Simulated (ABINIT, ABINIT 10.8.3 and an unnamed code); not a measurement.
# MoF6 (Im-3m): one GW calculation in two programs

At matched settings, how closely do two programs agree for MoF6 (Im-3m)?

Main program and level: ABINIT 10.8.3 and the unnamed code; LDA and many-body steps on it, plane waves.

## Step 1: Starting point

The structure is cubic, space group Im-3m (No. 229). Conventional cell: a = 6.335 Å, b = 6.335 Å, c = 6.335 Å, α = 90.00°, β = 90.00°, γ = 90.00°. Nearest to Mo lie 6 F at 1.83 Å. Nearest to F lie 1 Mo at 1.83 Å. Farther neighbours and most contacts between anions are not listed.

The cell and positions are those that the Materials Project relaxed with its own functionals (PBE, PBE+U or r2SCAN), kept fixed.

## Step 2: Empty states on the mesh, 2×2×2 mesh, 256 bands

This step: ABINIT 10.8.3; DFT, LDA, plane waves, norm-conserving pseudopotentials.

The sums over transitions need many empty states on a uniform mesh; this step solves for them.

run.abi

```
acell 3*1.0 Angstrom
rprim 
  -3.167343216100 3.167343216100 3.167343216100
  3.167343216100 -3.167343216100 3.167343216100
  3.167343216100 3.167343216100 -3.167343216100
ntypat 2
znucl 42 9
natom 7
typat 1 2 2 2 2 2 2
xred 
  0.000000000000 0.000000000000 0.000000000000
  0.710671220000 0.710671220000 0.000000000000
  0.289328780000 0.289328780000 0.000000000000
  0.000000000000 0.289328780000 0.289328780000
  0.000000000000 0.710671220000 0.710671220000
  0.710671220000 0.000000000000 0.710671220000
  0.289328780000 0.000000000000 0.289328780000
pp_dirpath "pseudos"
pseudos "Mo.upf, F.upf"
ecut 36
ngkpt 2 2 2
nshiftk 1
shiftk 0 0 0
kptopt 1
chksymbreak 0
iscf -2
irdden 1
istwfk *1
nband 256
nbdbuf 22
tolwfr 1e-09
nstep 60
prtvol 0
indata_prefix "in"
outdata_prefix "out"
tmpdata_prefix "tmp"
```

The run is started by

```console
$ OMP_NUM_THREADS=1 mpirun -n 4 abinit run.abi > log
```

Numbers of over 12 decimals in the logs are rounded to 6 here.

What it wrote:

```text
.Version 10.8.3 of ABINIT. v10.8.2 released Aug 2026.

 Symmetries : space group Im -3 m (#229); Bravais cI (body-center cubic)
[... echo of the input left out ...]
== DATASET  1 ==================================================================
-   mpi_nproc: 4, omp_nthreads: 1 (-1 if OMP is not activated)
-    --> not optimal distribution: autoparal keyword recommended in input file <--

--- !DatasetInfo
iteration_state: {dtset: 1, }
dimensions: {natom: 7, nkpt: 3, mband: 256, nsppol: 1, nspinor: 1, nspden: 1, mpw: 8992, }
cutoff_energies: {ecut:  36.0, pawecutdg:  -1.0, }
[...]
2.87663    2.87663    2.95912    2.96866    2.96866    2.96866    2.98382    2.98383
   2.98383    3.02446    3.04020    3.04023    3.04118    3.06965    3.07155    3.07579
 prteigrs : prtvol=0 or 1, do not print more k-points.

== END DATASET(S) ==============================================================
================================================================================

 -outvars: echo values of variables after computation  --------
            nband         256
             nkpt           3
          spgroup         229
 [... the other variables as echoed above ...]

 Calculation completed.
```

Run time: 3.1 min. Hardware: 4 MPI ranks of Arm Neoverse N1, shared host; peak memory 0.45 GiB.

This step gave:

| Property | Result |
| --- | --- |
| gap | 4.294 eV |
| k of the valence top | 0, 0, 0 |
| k of the conduction bottom | 0.5, 0, 0 |
| least direct gap | 4.374 eV |
| k points computed | 3 |
| lowest point of the top converged band, above the valence top | 79.5144 eV |

On this mesh the gap is 4.294 eV.

The density comes from a self-consistent run that is not shown.

## Step 3: Screening, 2×2×2 mesh, 112 bands, screening to 114.3 eV

The RPA dielectric matrix is built and inverted for each q.

This step: RPA screening on LDA, plane waves, norm-conserving pseudopotentials.

Edit run.abi of step 2 so:

```diff
@@ -25,10 +25,11 @@
 chksymbreak 0
-iscf -2
-irdden 1
 istwfk *1
-nband 256
-nbdbuf 22
-tolwfr 1e-09
-nstep 60
-prtvol 0
+occopt 1
+irdwfk 1
+optdriver 3
+nband 112
+ecuteps 4.2
+inclvkb 2
+awtr 1
+symchi 1
 indata_prefix "in"
```

What it wrote:

```text
.Version 10.8.3 of ABINIT. v10.8.2 released Aug 2026.

 Symmetries : space group Im -3 m (#229); Bravais cI (body-center cubic)
[... echo of the input left out ...]
== DATASET  1 ==================================================================
-   mpi_nproc: 4, omp_nthreads: 1 (-1 if OMP is not activated)

--- !DatasetInfo
iteration_state: {dtset: 1, }
dimensions: {natom: 7, nkpt: 3, mband: 112, nsppol: 1, nspinor: 1, nspden: 1, mpw: 8992, }
cutoff_energies: {ecut:  36.0, pawecutdg:  -1.0, }
electrons: {nelect:   5.60000000E+01, charge:   0.00000000E+00, occopt:   1.00000000E+00, tsmear:   1.00000000E-02, }

 SCREENING: Calculation of the susceptibility and dielectric matrices

 Based on a program developped by R.W. Godby, V. Olevano, G. Onida, and L. Reining.
 Incorporated in ABINIT by V. Olevano, G.-M. Rignanese, and M. Torrent.
.Using double precision arithmetic ; gwpc =  8

[... cell and pseudopotentials left out ...]
--------------------------------------------------------------------------------

 ==== K-mesh for the wavefunctions ====
 Number of points in the irreducible wedge :     3
[... list of points left out ...]
 Together with 48 symmetry operations and time-reversal symmetry
 yields     8 points in the full Brillouin Zone.

 ==== Q-mesh for the screening function ====
 Number of points in the irreducible wedge :     3
[... list of points left out ...]
 Together with 48 symmetry operations and time-reversal symmetry
 yields     8 points in the full Brillouin Zone.

 setmesh: FFT mesh size selected  =    32x   32x   32
          total number of points  =        32768

 vcoul_init : cutoff-mode = AUXILIARY_FUNCTION
 q-points for optical limit:   1
     1)      0.000010    0.000020    0.000030

- screening: taking advantage of time-reversal symmetry
- Maximum band index for partially occupied states nbvw = 28
- Remaining bands to be divided among processors   nbcw = 84
- Number of bands treated by each node ~21

 Number of electrons calculated from density =   56.0000; Expected =   56.0000
 average of density, n =  0.065290
 r_s =    1.5406
 omega_plasma =   24.6478 [eV]

 calculating chi0 at frequencies [eV] :
  1    0.000000E+00    0.000000E+00
  2    0.000000E+00    2.464783E+01

--------------------------------------------------------------------------------
  q-point number  1        q = ( 0.000000, 0.000000, 0.000000) [r.l.u.]
--------------------------------------------------------------------------------
[... chi0 elements left out ...]
 For q-point:  0.000010 0.000020 0.000030
  dielectric constant =   1.9783
  dielectric constant without local fields =   2.8802

  Average fulfillment of the sum rule on Im[epsilon] for q-point    1 :     40.49  [%]
[... wings left out ...]
  q-point number  2        q = ( 0.500000, 0.000000, 0.000000) [r.l.u.]
--------------------------------------------------------------------------------
[... chi0 elements left out ...]
  Average fulfillment of the sum rule on Im[epsilon] for q-point    2 :     46.22  [%]

 [... 1 further q-points ...]
```

Run time: 34 s. Hardware: 4 MPI ranks; peak memory 1 GiB; 2.3 min of CPU time.

Numbers from this step:

```yaml
eps_infinity_with_local_fields_on_this_mesh_along_the_program_s_q_direction: 1.978
the_same_without_local_fields: 2.880
plasma_frequency: 24.65 eV
plane_waves_in_the_screening_matrix: 369
```

Local fields lower ε∞ by 31 %. On a Γ-centred mesh this coarse the value itself is usually too large, while a short band sum pulls it down.

## Step 4: ABINIT, norm-conserving, Godby-Needs plasmon pole

The self-energy is evaluated for the states that the input lists, and the levels follow from it, in one-shot runs by the linearised quasiparticle equation.

This step: G0W0 on LDA, plane waves, norm-conserving pseudopotentials.

Edit run.abi of step 3 so:

```diff
@@ -28,8 +28,17 @@
 irdwfk 1
-optdriver 3
+optdriver 4
 nband 112
+gwcalctyp 0
+ecutsigx 36
+symsigma 1
+nkptgw 2
+kptgw 
+  0.0000000000 0.0000000000 0.0000000000
+  0.5000000000 0.0000000000 0.0000000000
+bdgw 
+  26 31
+  27 30
 ecuteps 4.2
-inclvkb 2
-awtr 1
-symchi 1
+irdscr 1
+ppmodel 1
 indata_prefix "in"
```

What it wrote:

```text
.Version 10.8.3 of ABINIT. v10.8.2 released Aug 2026.

 Symmetries : space group Im -3 m (#229); Bravais cI (body-center cubic)
[... echo of the input left out ...]
== DATASET  1 ==================================================================
-   mpi_nproc: 4, omp_nthreads: 1 (-1 if OMP is not activated)

--- !DatasetInfo
iteration_state: {dtset: 1, }
dimensions: {natom: 7, nkpt: 3, mband: 112, nsppol: 1, nspinor: 1, nspden: 1, mpw: 8992, }
cutoff_energies: {ecut:  36.0, pawecutdg:  -1.0, }
electrons: {nelect:   5.60000000E+01, charge:   0.00000000E+00, occopt:   1.00000000E+00, tsmear:   1.00000000E-02, }

 SIGMA: Calculation of the GW corrections

 Based on a program developped by R.W. Godby, V. Olevano, G. Onida, and L. Reining.
 Incorporated in ABINIT by V. Olevano, G.-M. Rignanese, and M. Torrent.
.Using double precision arithmetic ; gwpc =  8

[... cell and pseudopotentials left out ...]
--------------------------------------------------------------------------------

 ==== K-mesh for the wavefunctions ====
 Number of points in the irreducible wedge :     3
[... list of points left out ...]
 Together with 48 symmetry operations and time-reversal symmetry
 yields     8 points in the full Brillouin Zone.

 ==== Q-mesh for screening function ====
 Number of points in the irreducible wedge :     3
[... list of points left out ...]
 Together with 48 symmetry operations and time-reversal symmetry
 yields     8 points in the full Brillouin Zone.

 vcoul_init : cutoff-mode = AUXILIARY_FUNCTION
 q-points for optical limit:   1
     1)      0.000010    0.000020    0.000030
 setmesh: FFT mesh size selected  =    45x   45x   45
          total number of points  =        91125

 Number of electrons calculated from density =   56.0000; Expected =   56.0000
 average of density, n =  0.065290
 r_s =    1.5406
 omega_plasma =   24.6478 [eV]

 === KS Band Gaps ===
  >>>> For spin  1
   Minimum direct gap =   4.3739 [eV], located at k-point      :   0.5000  0.0000  0.0000
   Fundamental gap    =   4.2937 [eV], Top of valence bands at :   0.0000  0.0000  0.0000
                                       Bottom of conduction at :   0.5000  0.0000  0.0000
 SIGMA fundamental parameters:
 PLASMON POLE MODEL  1
 number of plane-waves for SigmaX                 8781
 number of plane-waves for SigmaC and W            369
 number of plane-waves for wavefunctions          8781
 number of bands                                   112
 number of independent spin polarizations            1
 number of spinorial components                      1
 number of k-points in IBZ                           3
 number of q-points in IBZ                           3
 number of symmetry operations                      48
 number of k-points in BZ                            8
 number of q-points in BZ                            8
 number of frequencies for dSigma/dE                 9
 frequency step for dSigma/dE [eV]                0.25
 number of omega for Sigma on real axis              0
 max omega for Sigma on real axis  [eV]           0.00
 zcut for avoiding poles [eV]                     0.10

 EPSILON^-1 parameters (SCR file):
 dimension of the eps^-1 matrix on file            369
 dimension of the eps^-1 matrix used               369
 number of plane-waves for wavefunctions          8781
 number of bands                                   112
 number of q-points in IBZ                           3
 number of frequencies                               2
 number of real frequencies                          1
 number of imag frequencies                          1

 matrix elements of self-energy operator (all in [eV])

 Perturbative Calculation

--- !SelfEnergy_ee
iteration_state: {dtset: 1, }
kpoint     : [   0.000,    0.000,    0.000, ]
spin       : 1
KS_gap     :    4.409
QP_gap     :    8.907
Delta_QP_KS:    4.498
data: !SigmaeeData |
     Band     E0 <VxcDFT>   SigX SigC(E0)      Z dSigC/dE  Sig(E)    E-E0       E
       26  -4.388 -22.745 -29.804   5.409   0.775  -0.290 -24.024  -1.279  -5.667
       27  -4.388 -22.745 -29.804   5.409   0.775  -0.290 -24.024  -1.279  -5.667
       28  -4.388 -22.745 -29.804   5.409   0.775  -0.290 -24.024  -1.279  -5.667
       29   0.022 -20.820 -15.337  -1.645   0.838  -0.193 -17.602   3.219   3.240
       30   0.022 -20.820 -15.337  -1.645   0.838  -0.193 -17.602   3.219   3.240
       31   0.022 -20.820 -15.337  -1.645   0.838  -0.193 -17.602   3.219   3.240

--- !SelfEnergy_ee
iteration_state: {dtset: 1, }
kpoint     : [   0.500,    0.000,    0.000, ]
spin       : 1
KS_gap     :    4.374
QP_gap     :    8.857
Delta_QP_KS:    4.483
data: !SigmaeeData |
     Band     E0 <VxcDFT>   SigX SigC(E0)      Z dSigC/dE  Sig(E)    E-E0       E
       27  -4.486 -22.514 -29.573   5.387   0.775  -0.290 -23.810  -1.296  -5.782
       28  -4.468 -22.582 -29.653   5.403   0.775  -0.290 -23.875  -1.292  -5.760
       29  -0.094 -20.416 -14.915  -1.704   0.840  -0.190 -17.225   3.190   3.096
       30  -0.093 -20.407 -14.915  -1.704   0.840  -0.190 -17.224   3.183   3.089

== END DATASET(S) ==============================================================
================================================================================

 -outvars: echo values of variables after computation  --------
           etotal      0.0000000000E+00
            nband         112
             nkpt           3
          spgroup         229
 [... the other variables as echoed above ...]

 Calculation completed.
```

It took 18 s on 4 MPI ranks; peak memory 0.88 GiB.

This step gave:

```yaml
g0w0_gap_on_the_points_computed: 8.756 eV
starting_gap_on_the_mesh: 4.294 eV
k_of_the_valence_top: 0, 0, 0
k_of_the_conduction_bottom: 0.5, 0, 0
z_at_the_valence_top: 0.775
z_at_the_conduction_bottom: 0.84
least_direct_g0w0_gap_on_the_computed_points: 8.849 eV
```

The gap on the mesh goes from 4.29 eV to 8.76 eV, a correction of +4.46 eV.

## Step 5: Screening, 2×2×2 mesh, 112 bands, screening to 114.3 eV

This step: RPA screening on LDA, plane waves, norm-conserving pseudopotentials.

Edit run.abi of step 4 so:

```diff
@@ -28,17 +28,14 @@
 irdwfk 1
-optdriver 4
+optdriver 3
 nband 112
-gwcalctyp 0
-ecutsigx 36
-symsigma 1
-nkptgw 2
-kptgw 
-  0.0000000000 0.0000000000 0.0000000000
-  0.5000000000 0.0000000000 0.0000000000
-bdgw 
-  26 31
-  27 30
 ecuteps 4.2
-irdscr 1
-ppmodel 1
+inclvkb 2
+awtr 1
+symchi 1
+gwcalctyp 2
+nfreqre 16
+freqremax 40 eV
+nfreqim 8
+spmeth 1
+nomegasf 120
 indata_prefix "in"
```

What it wrote:

```text
.Version 10.8.3 of ABINIT. v10.8.2 released Aug 2026.

 Symmetries : space group Im -3 m (#229); Bravais cI (body-center cubic)
[... echo of the input left out ...]
== DATASET  1 ==================================================================
-   mpi_nproc: 4, omp_nthreads: 1 (-1 if OMP is not activated)

--- !DatasetInfo
iteration_state: {dtset: 1, }
dimensions: {natom: 7, nkpt: 3, mband: 112, nsppol: 1, nspinor: 1, nspden: 1, mpw: 8992, }
cutoff_energies: {ecut:  36.0, pawecutdg:  -1.0, }
electrons: {nelect:   5.60000000E+01, charge:   0.00000000E+00, occopt:   1.00000000E+00, tsmear:   1.00000000E-02, }

 SCREENING: Calculation of the susceptibility and dielectric matrices

 Based on a program developped by R.W. Godby, V. Olevano, G. Onida, and L. Reining.
 Incorporated in ABINIT by V. Olevano, G.-M. Rignanese, and M. Torrent.
.Using double precision arithmetic ; gwpc =  8

[... cell and pseudopotentials left out ...]
--------------------------------------------------------------------------------

 ==== K-mesh for the wavefunctions ====
 Number of points in the irreducible wedge :     3
[... list of points left out ...]
 Together with 48 symmetry operations and time-reversal symmetry
 yields     8 points in the full Brillouin Zone.

 ==== Q-mesh for the screening function ====
 Number of points in the irreducible wedge :     3
[... list of points left out ...]
 Together with 48 symmetry operations and time-reversal symmetry
 yields     8 points in the full Brillouin Zone.

 setmesh: FFT mesh size selected  =    32x   32x   32
          total number of points  =        32768

 vcoul_init : cutoff-mode = AUXILIARY_FUNCTION
 q-points for optical limit:   1
     1)      0.000010    0.000020    0.000030

- screening: taking advantage of time-reversal symmetry
- Maximum band index for partially occupied states nbvw = 28
- Remaining bands to be divided among processors   nbcw = 84
- Number of bands treated by each node ~21

 Number of electrons calculated from density =   56.0000; Expected =   56.0000
 average of density, n =  0.065290
 r_s =    1.5406
 omega_plasma =   24.6478 [eV]

 calculating chi0 at frequencies [eV] :
  1    0.000000E+00    0.000000E+00
  2    2.666667E+00    0.000000E+00
  3    5.333333E+00    0.000000E+00
[...]
23    0.000000E+00    6.277372E+01
 24    0.000000E+00    8.838609E+01

--------------------------------------------------------------------------------
  q-point number  1        q = ( 0.000000, 0.000000, 0.000000) [r.l.u.]
--------------------------------------------------------------------------------
[... chi0 elements left out ...]
  [... further frequencies ...]

 No. of calculated frequencies >  15, stop printing
 For q-point:  0.000010 0.000020 0.000030
  dielectric constant =   1.9813
  dielectric constant without local fields =   2.8933

  Average fulfillment of the sum rule on Im[epsilon] for q-point    1 :     40.49  [%]
[... wings left out ...]
  q-point number  2        q = ( 0.500000, 0.000000, 0.000000) [r.l.u.]
--------------------------------------------------------------------------------
[... chi0 elements left out ...]
  [... further frequencies ...]

 No. of calculated frequencies >  15, stop printing
  Average fulfillment of the sum rule on Im[epsilon] for q-point    2 :     46.23  [%]

 [... 1 further q-points ...]
```

Wall time 47 s (4 MPI ranks); peak memory 1.9 GiB.

This step gave:

* ε∞ with local fields, on this mesh, along the program's q direction: 1.981
* the same without local fields: 2.893
* plasma frequency: 24.65 eV
* plane waves in the screening matrix: 369

(Part 1 of 2 ends here.)

[Paths, hosts, dates, memory and timing lines, banners, echoed tables and standing remarks are left out of the program output.]

[Logs are printed without paths, hosts, clocks, repeated set-up lines and the standing remarks that a program may print on its own settings, such as how far it seeks lower states.]

[Runs of the session that timed out or met a known fault of the program may be left out.]

[Hosts, paths, dates, database ids (printed as entryN), source tags and the programs' standing remarks are cut or masked in the printed files.]

[G0W0 gaps are taken among the corrected bands and points alone; a level outside them can change the order at an edge.]

[Where the unnamed code stands beside ABINIT at settings called matched, ABINIT's density can come from a denser mesh and the files from another edition; pairs whose starting gaps differed by over 0.03 eV were left out, so agreement reads better than it is.]
